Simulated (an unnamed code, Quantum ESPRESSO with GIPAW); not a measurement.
# 25Mg NMR parameters across crystals

All values are calculated: GIPAW with PBE, plane-wave PAW files from pslibrary 1.0.0 recipes, without spin-orbit coupling and without the macroscopic shape term, which differs by a few ppm between crystals (Quantum ESPRESSO with GIPAW, a patched development version); field gradients by the unnamed code, PAW set soft_2.

Some cells are computed entries of the Materials Project and may be hypothetical forms.

One Mg site from each crystal (a cation's neighbours lie within 1.2 to 1.3 times its shortest bond, with room for larger anions, an anion's are the cations that count it, and covalent partners count by their radii):

```
crystal  space group  surroundings  neighbours  mean bond (Å)  σ_iso (ppm)  span (ppm)  |C_Q| (MHz)
 RbMgF3        Pm-3m          MgF6           6          2.028        566.3         0.0         0.00
  KMgH3        Pm-3m          MgH6           6          2.012        561.2         0.0         0.00
  KMgF3        Pm-3m          MgF6           6          1.993        560.6         0.0         0.00
   MgO2         R-3m          MgO6           6          2.103        553.5        57.9         4.98
    MgO       P6_3mc          MgO4           4          1.996        505.9        15.5         2.62
    MgS       P6_3mc          MgS4           4          2.452        489.6         9.9         0.90
   MgSe       P6_3mc         MgSe4           4          2.576        481.7         6.2         0.39
   MgSe        F-43m         MgSe4           4          2.571        477.1         0.0         0.00
```

Ranges by kind of site: F6: 560.6 to 566.3 ppm (2 sites); Se4: 477.1 to 481.7 ppm (2 sites).

**Question.** Estimate the values for two more sites:

```
crystal  space group  surroundings  neighbours  mean bond (Å)
   MgF2     P4_2/mnm          MgF6           6          1.992
 NaMgF3        Pm-3m          MgF6           6          1.977
```

Calculated:

```
crystal  space group  surroundings  neighbours  mean bond (Å)  σ_iso (ppm)  span (ppm)  |C_Q| (MHz)
   MgF2     P4_2/mnm          MgF6           6          1.992        562.2        14.0         3.53
 NaMgF3        Pm-3m          MgF6           6          1.977        558.3         0.0         0.00
```

MgF2 (P4_2/mnm) lies inside the range of the 2 listed sites of the same kind. NaMgF3 (Pm-3m) lies 2.3 ppm outside the range of the 2 listed sites of the same kind.

Measured cost of this study's runs, whether or not they are used above:

| program | run | level | formula | atoms | k-mesh | cutoff | hardware | runs | wall time |
| --- | --- | --- | --- | --- | --- | --- | --- | --- | --- |
| unnamed code | SCF and fields at the nuclei | PBE | KMgH3; RbMgF3 | 5 | 4×4×4 to 6×6×6 | 420 eV | 2 threads of Arm Neoverse V1, shared host | 2 | 1.2 s each |
| unnamed code | SCF and fields at the nuclei | PBE | various | 3 to 5 | 4×4×4 to 6×6×6 | 420 eV | 2 threads of Arm Neoverse N1, shared host | 4 | 1.4 to 3.2 s each |
| unnamed code | SCF and fields at the nuclei | PBE | MgS; MgSe | 2 to 4 | 7×7×4 to 7×7×7 | 420 eV | 2 threads of Arm Neoverse V2, shared host | 3 | 1.1 to 3.7 s each |
| unnamed code | SCF and fields at the nuclei | PBE | MgF2 | 6 | 4×4×6 | 420 eV | 4 threads of Arm Neoverse V2, shared host | 1 | 0.76 s |

Each time is that of one step. Some steps read the files of earlier runs, which need not all be listed here.

[Logs are printed without paths, hosts, clocks, repeated set-up lines and the standing remarks that a program may print on its own settings, such as how far it seeks lower states.]

[Hosts, paths, dates, database ids (printed as entryN), source tags and the programs' standing remarks are cut or masked in the printed files.]

[This study's Quantum ESPRESSO runs used a patched development version (8.0dev).]
